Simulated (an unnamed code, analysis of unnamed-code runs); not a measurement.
## Does N_O go to the (001) surface of La2O3?

How does the energy of N_O change with depth under the (001) face of La2O3? Model: a cell of 90 host atoms with 1 O taken out and 1 N put in, a symmetric slab with vacuum.

Calculated with the unnamed code; plane-wave PAW DFT, PBE; a slab with vacuum, neutral defects.

This is a report of a sequence of runs, with most program output left out.

## Step 1: Starting point

The cell holds 90 atoms: 36 La, 53 O and 1 N. Its edges and angles: a = 11.792 Å, b = 11.792 Å, c = 23.000 Å, α = 90.0°, β = 90.0°, γ = 120.0°. It derives from La2O3 (space group P-3m1), repeated 3×3×1. Vacuum lies along c. Nearest the centre at fractional (0.445, 0.556, 0.728): N48 at 0.00 Å, La44 at 2.35 Å, La14 at 2.35 Å, La54 at 2.35 Å, O50 at 3.13 Å, O90 at 3.13 Å, O60 at 3.14 Å, La43 at 3.69 Å.

The cell's shortest repeat is 11.8 Å.

## Step 2: The clean slab

The slab is cut stoichiometric, symmetric and without a dipole, at the in-plane lattice of the database's bulk structure, and all its atoms relax. Miller indices refer to pymatgen's conventional standard cell, whose axes can be ordered otherwise than in the space-group symbol.

The input, slab/input.yaml:

```yaml
crystal:
  lattice:
    - [3.930778, 0.0, 0.0]
    - [-1.965389, 3.404154, 0.0]
    - [0.0, 0.0, 23.0]
  atoms:
    - { symbol: La, position: [0.3333333, 0.6666667, 0.3016975] }
    - { symbol: La, position: [0.6666667, 0.3333333, 0.4325654] }
    - { symbol: La, position: [0.3333333, 0.6666667, 0.5674346] }
    - { symbol: La, position: [0.6666667, 0.3333333, 0.6983025] }
    - { symbol: O, position: [0.3333333, 0.6666667, 0.4612314] }
    - { symbol: O, position: [0.6666667, 0.3333333, 0.2730315] }
    - { symbol: O, position: [0.0, 0.0, 0.3671314] }
    - { symbol: O, position: [0.3333333, 0.6666667, 0.7269685] }
    - { symbol: O, position: [0.6666667, 0.3333333, 0.5387686] }
    - { symbol: O, position: [0.0, 0.0, 0.6328686] }
basis:
  ecutwfc: 420
  xc_grid: 2
hamiltonian:
  xc: pbe
  pseudopotentials: { kind: paw, paw: { folder: soft_1 } }
kpoints:
  mp_grid: { grid: [3, 3, 1] }
scf:
  occupations: { method: fermi_dirac, width: 0.01 }
  max_iter: 100
relax:
  f_tol: 0.01
  max_steps: 100
  random_displacement: { amplitude: 0.03, seed: 3380 }
output:
  forces: true
  eigenvalues: true
```

The run is started by

```bash
$ dft run input.yaml --threads 32 --pin off --max-ram 84787MiB --backend cuda --events-out ev --progress --plain --runs-dir out --max-vram 78GiB
```

The job ended after 2.7 s (1 × NVIDIA GB200 with 32 threads of Arm Neoverse V2, shared host; peak memory 1.1 GiB; 9.7 s of CPU time).

Step by step:

```tsv
step	energy less that of the first step (eV)	largest force component (eV/Å)
1	0.0000	0.5953
2	0.1077	1.2113
3	-0.0460	0.0405
4	-0.0466	0.0132
5	-0.0467	0.0061
```

Relaxation step 2 was tried and not accepted.

The atoms that moved most (Å, from the sites as typed, ahead of the random displacement, the mean shift of all atoms taken out):

```tsv
atom	dx	dy	dz	length
La1	0.000	0.000	-0.071	0.071
La4	0.000	0.000	0.071	0.071
O10	0.000	0.000	0.034	0.034
O7	0.000	0.000	-0.034	0.034
O8	0.000	0.000	0.032	0.032
O6	0.000	0.000	-0.032	0.032
La2	0.000	0.000	-0.016	0.016
La3	0.000	0.000	0.016	0.016
```

With the common shift taken out, atoms move by up to 0.07 Å from the bulk-cut sites, and by up to 0.07 Å along the normal.

On a dense mesh the slab's energy differs by 1 meV an atom, so the sampling is kept; the layers are compared at one sampling, where most of this error should cancel, which was not tested.

## Step 3: Does the supercell reconstruct?

The clean supercell is relaxed from displaced atoms, since a reconstruction that only the larger cell allows would otherwise be counted to the defect.

The input, pristine.relax/input.yaml:

```yaml
crystal:
  lattice:
    - [11.792334, 0.0, 0.0]
    - [-5.896167, 10.212462, 0.0]
    - [0.0, 0.0, 23.0]
  atoms:
    - { symbol: La, position: [0.1115656, 0.22221652, 0.29843033] }
    - { symbol: La, position: [0.22267736, 0.11110716, 0.43170501] }
    - { symbol: La, position: [0.11156542, 0.22221886, 0.56795807] }
    - { symbol: La, position: [0.2226767, 0.11110505, 0.70123317] }
[... 80 atom lines left out ...]
    - { symbol: O, position: [0.77823296, 0.88888603, 0.46069566] }
    - { symbol: O, position: [0.88934348, 0.7777749, 0.27148053] }
    - { symbol: O, position: [0.66712198, 0.66666499, 0.36549312] }
    - { symbol: O, position: [0.778234, 0.88888502, 0.72818393] }
    - { symbol: O, position: [0.8893437, 0.7777755, 0.53896735] }
    - { symbol: O, position: [0.6671227, 0.66666318, 0.63417063] }
basis:
  ecutwfc: 420
  xc_grid: 2
hamiltonian:
  xc: pbe
  pseudopotentials: { kind: paw, paw: { folder: soft_1 } }
kpoints:
  mp_grid: { grid: [1, 1, 1] }
scf:
  occupations: { method: fermi_dirac, width: 0.01 }
  max_iter: 80
output:
  forces: true
relax:
  f_tol: 0.015
  max_steps: 80
  random_displacement: { amplitude: 0.05, seed: 3389 }
```

It took 4.5 s on 1 × NVIDIA GB200 with 32 threads; peak memory 1.4 GiB; 16 s of CPU time.

Atoms end at most 0.01 Å from the small cell's positions, so the small cell's structure is at least a local minimum.

## Step 4: The defect, layer by layer

Each layer's defect is relaxed from random displacements. Layer 1 is shown in full.

The input, layer1_M1.relax/input.yaml:

```yaml
crystal:
  lattice:
    - [11.792334, 0.0, 0.0]
    - [-5.896167, 10.212462, 0.0]
    - [0.0, 0.0, 23.0]
  atoms:
    - { symbol: La, position: [0.11160086, 0.22210891, 0.29846351] }
    - { symbol: La, position: [0.22269269, 0.11106724, 0.43176306] }
    - { symbol: La, position: [0.11154634, 0.22231544, 0.56798677] }
    - { symbol: La, position: [0.2225438, 0.11133101, 0.70112118] }
    - { symbol: O, position: [0.11158277, 0.22215868, 0.46068519] }
    - { symbol: O, position: [0.22277409, 0.1110848, 0.27136553] }
    - { symbol: O, position: [0.00071522, -1.457e-05, 0.3653643] }
    - { symbol: O, position: [0.11151782, 0.22222824, 0.72831477] }
    - { symbol: O, position: [0.22272852, 0.1111101, 0.53918729] }
    - { symbol: O, position: [0.00042581, 0.00053191, 0.63428586] }
    - { symbol: La, position: [0.11176462, 0.55527847, 0.29852057] }
    - { symbol: La, position: [0.22266439, 0.44442238, 0.43171882] }
    - { symbol: La, position: [0.11147914, 0.55564022, 0.56792342] }
    - { symbol: La, position: [0.22273907, 0.44440607, 0.70121493] }
    - { symbol: O, position: [0.11142666, 0.55553112, 0.46050934] }
    - { symbol: O, position: [0.22265428, 0.44425419, 0.27131444] }
    - { symbol: O, position: [0.00071176, 0.33319403, 0.36535942] }
    - { symbol: O, position: [0.1116516, 0.55558564, 0.72817395] }
    - { symbol: O, position: [0.22266281, 0.44455349, 0.53899477] }
    - { symbol: O, position: [0.00055108, 0.33343411, 0.63419172] }
    - { symbol: La, position: [0.11135824, 0.88897806, 0.29849051] }
    - { symbol: La, position: [0.22252986, 0.77785727, 0.43163659] }
    - { symbol: La, position: [0.11169095, 0.88885664, 0.56801705] }
    - { symbol: La, position: [0.22294237, 0.77776813, 0.70111188] }
    - { symbol: O, position: [0.11156167, 0.88896283, 0.46080013] }
    - { symbol: O, position: [0.2226117, 0.7776759, 0.27177582] }
    - { symbol: O, position: [-0.00015956, 0.66703299, 0.36573195] }
    - { symbol: O, position: [0.11156687, 0.88891465, 0.72781446] }
    - { symbol: O, position: [0.22271481, 0.77778816, 0.53887829] }
    - { symbol: O, position: [0.00083595, 0.66639338, 0.63397273] }
    - { symbol: La, position: [0.44477454, 0.22239099, 0.2985026] }
    - { symbol: La, position: [0.55600718, 0.11116212, 0.43160724] }
    - { symbol: La, position: [0.44502074, 0.22203821, 0.5679803] }
    - { symbol: La, position: [0.55600571, 0.11105303, 0.70113369] }
    - { symbol: O, position: [0.44490568, 0.2221711, 0.46074706] }
    - { symbol: O, position: [0.55602067, 0.11115463, 0.27183192] }
    - { symbol: O, position: [0.33346467, -5.514e-05, 0.36565832] }
    - { symbol: O, position: [0.44478874, 0.22225752, 0.72799635] }
    - { symbol: O, position: [0.55602851, 0.11093437, 0.53885645] }
    - { symbol: O, position: [0.33428869, -0.00023462, 0.6340326] }
    - { symbol: La, position: [0.44472974, 0.55555726, 0.29851494] }
    - { symbol: La, position: [0.55609385, 0.44435915, 0.43175529] }
    - { symbol: La, position: [0.44487195, 0.55566342, 0.56794437] }
    - { symbol: La, position: [0.5558205, 0.44445262, 0.70106806] }
    - { symbol: O, position: [0.44495722, 0.55547394, 0.46061832] }
    - { symbol: O, position: [0.5560036, 0.44448702, 0.2715621] }
    - { symbol: O, position: [0.33364912, 0.33300618, 0.36545088] }
    - { symbol: "N", position: [0.44495539, 0.55557656, 0.72818864] }
    - { symbol: O, position: [0.55586773, 0.4443291, 0.5392154] }
    - { symbol: O, position: [0.3333008, 0.33340112, 0.63438217] }
    - { symbol: La, position: [0.44478542, 0.88886876, 0.2986168] }
    - { symbol: La, position: [0.55616208, 0.7777171, 0.43166988] }
    - { symbol: La, position: [0.44481231, 0.88881349, 0.56785619] }
    - { symbol: La, position: [0.55618486, 0.77789731, 0.70116072] }
    - { symbol: O, position: [0.44482889, 0.88873644, 0.4604168] }
    - { symbol: O, position: [0.55589223, 0.77781126, 0.27159866] }
    - { symbol: O, position: [0.33357878, 0.66586175, 0.36532386] }
    - { symbol: O, position: [0.44498552, 0.88889042, 0.7282401] }
    - { symbol: O, position: [0.55599928, 0.77776286, 0.53887336] }
    - { symbol: O, position: [0.33388158, 0.66697268, 0.63413388] }
    - { symbol: La, position: [0.7784397, 0.22220709, 0.29856208] }
    - { symbol: La, position: [0.88938718, 0.11115318, 0.43171413] }
    - { symbol: La, position: [0.77814184, 0.22224639, 0.56790236] }
    - { symbol: La, position: [0.88941139, 0.11104771, 0.70115447] }
    - { symbol: O, position: [0.77830677, 0.22229944, 0.46056721] }
    - { symbol: O, position: [0.88934827, 0.11113489, 0.27142628] }
    - { symbol: O, position: [0.6675813, 3.92e-05, 0.36548347] }
    - { symbol: O, position: [0.77830631, 0.22226316, 0.72805513] }
    - { symbol: O, position: [0.88929529, 0.1111794, 0.53902822] }
    - { symbol: O, position: [0.66702423, -0.00033959, 0.63424777] }
    - { symbol: La, position: [0.7782579, 0.55583492, 0.29850635] }
    - { symbol: La, position: [0.88914572, 0.44458649, 0.43165472] }
    - { symbol: La, position: [0.77825038, 0.55550489, 0.56803631] }
    - { symbol: La, position: [0.88956608, 0.44436905, 0.70106906] }
    - { symbol: O, position: [0.77815198, 0.55561282, 0.46091016] }
    - { symbol: O, position: [0.88941412, 0.44448276, 0.27177542] }
    - { symbol: O, position: [0.66710127, 0.33373013, 0.36579284] }
    - { symbol: O, position: [0.77823033, 0.55557562, 0.72777247] }
    - { symbol: O, position: [0.88923506, 0.44437694, 0.53902798] }
    - { symbol: O, position: [0.66690253, 0.33269657, 0.63405192] }
    - { symbol: La, position: [0.77819442, 0.88898683, 0.29848528] }
    - { symbol: La, position: [0.88940944, 0.77771115, 0.43176053] }
    - { symbol: La, position: [0.77814139, 0.88894018, 0.56794491] }
    - { symbol: La, position: [0.8893314, 0.77788822, 0.70104513] }
    - { symbol: O, position: [0.77834855, 0.88893433, 0.46066157] }
    - { symbol: O, position: [0.88923779, 0.77785394, 0.27138267] }
    - { symbol: O, position: [0.66741646, 0.66674068, 0.36554678] }
    - { symbol: O, position: [0.77845224, 0.88887012, 0.72821587] }
    - { symbol: O, position: [0.88938904, 0.77781714, 0.53926189] }
    - { symbol: O, position: [0.66678471, 0.66697106, 0.63419194] }
basis:
  ecutwfc: 420
  xc_grid: 2
hamiltonian:
  xc: pbe
  pseudopotentials: { kind: paw, paw: { folder: soft_1 } }
kpoints:
  mp_grid: { grid: [1, 1, 1] }
magnetization:
  spin_polarized: true
  initial_magnetization: 1
  spin_locking: { lock_magnetization: hard }
scf:
  occupations: { method: fermi_dirac, width: 0.01 }
  max_iter: 80
output:
  forces: true
relax:
  f_tol: 0.03
  max_steps: 90
  random_displacement: { amplitude: 0.05, seed: 3381 }
```

Wall time 22 s (1 × NVIDIA GB200 with 32 threads); peak memory 1.7 GiB; 83 s of CPU time.

The steps of the relaxation:

```tsv
step	energy less that of the first step (eV)	largest force component (eV/Å)
1	0.0000	0.8250
2	1.9178	2.8660
3	-0.7273	0.2848
4	-0.7999	0.3142
5	-0.8415	0.1971
6	-0.8573	0.1339
7	-0.8678	0.0699
8	-0.8812	0.0759
9	-0.8850	0.1418
10	-0.8887	0.0307
11	-0.8902	0.0233
12	-0.8915	0.0118
13	-0.8922	0.0180
```

Relaxation step 2 was tried and not accepted.

The atoms that moved most (Å, from the sites as typed, ahead of the random displacement, the mean shift of all atoms taken out):

```tsv
atom	dx	dy	dz	length
N48	0.000	0.044	-0.288	0.292
O90	0.228	0.109	-0.058	0.260
O60	-0.220	0.105	-0.059	0.251
O70	0.001	-0.125	0.099	0.160
O50	0.006	-0.155	-0.029	0.157
La14	-0.127	-0.043	-0.025	0.136
La44	0.127	-0.043	-0.022	0.136
O89	0.036	0.026	-0.084	0.095
```

Neighbours of N48 at the end:

```tsv
atom	distance (Å)
La54	2.321
La44	2.447
La14	2.449
O50	3.113
O60	3.155
O90	3.156
La43	3.327
O58	3.910
O88	3.911
```

All relaxations:

```tsv
layer	depth (Å)	moment (μB)	outcome	structures computed	largest displacement from the input (Å)	time
1	0.00	1	converged	13	0.29	22 s
2	2.16	1	converged	7	0.03	13 s
3	4.35	1	converged	24	1.05	39 s
```

The relaxation ends 9.9 meV an atom lower than the displaced start, with a largest force component of 0.018 eV/Å.

(Part 1 of 2 ends here.)

[Logs are printed without paths, hosts, clocks, repeated set-up lines and the standing remarks that a program may print on its own settings, such as how far it seeks lower states.]

[Hosts, paths, dates, database ids (printed as entryN), source tags and the programs' standing remarks are cut or masked in the printed files.]

[Maps of the electrostatic potential energy from the unnamed code leave out the sawtooth potential of an applied field or a dipole correction, so their vacuum need not be flat.]
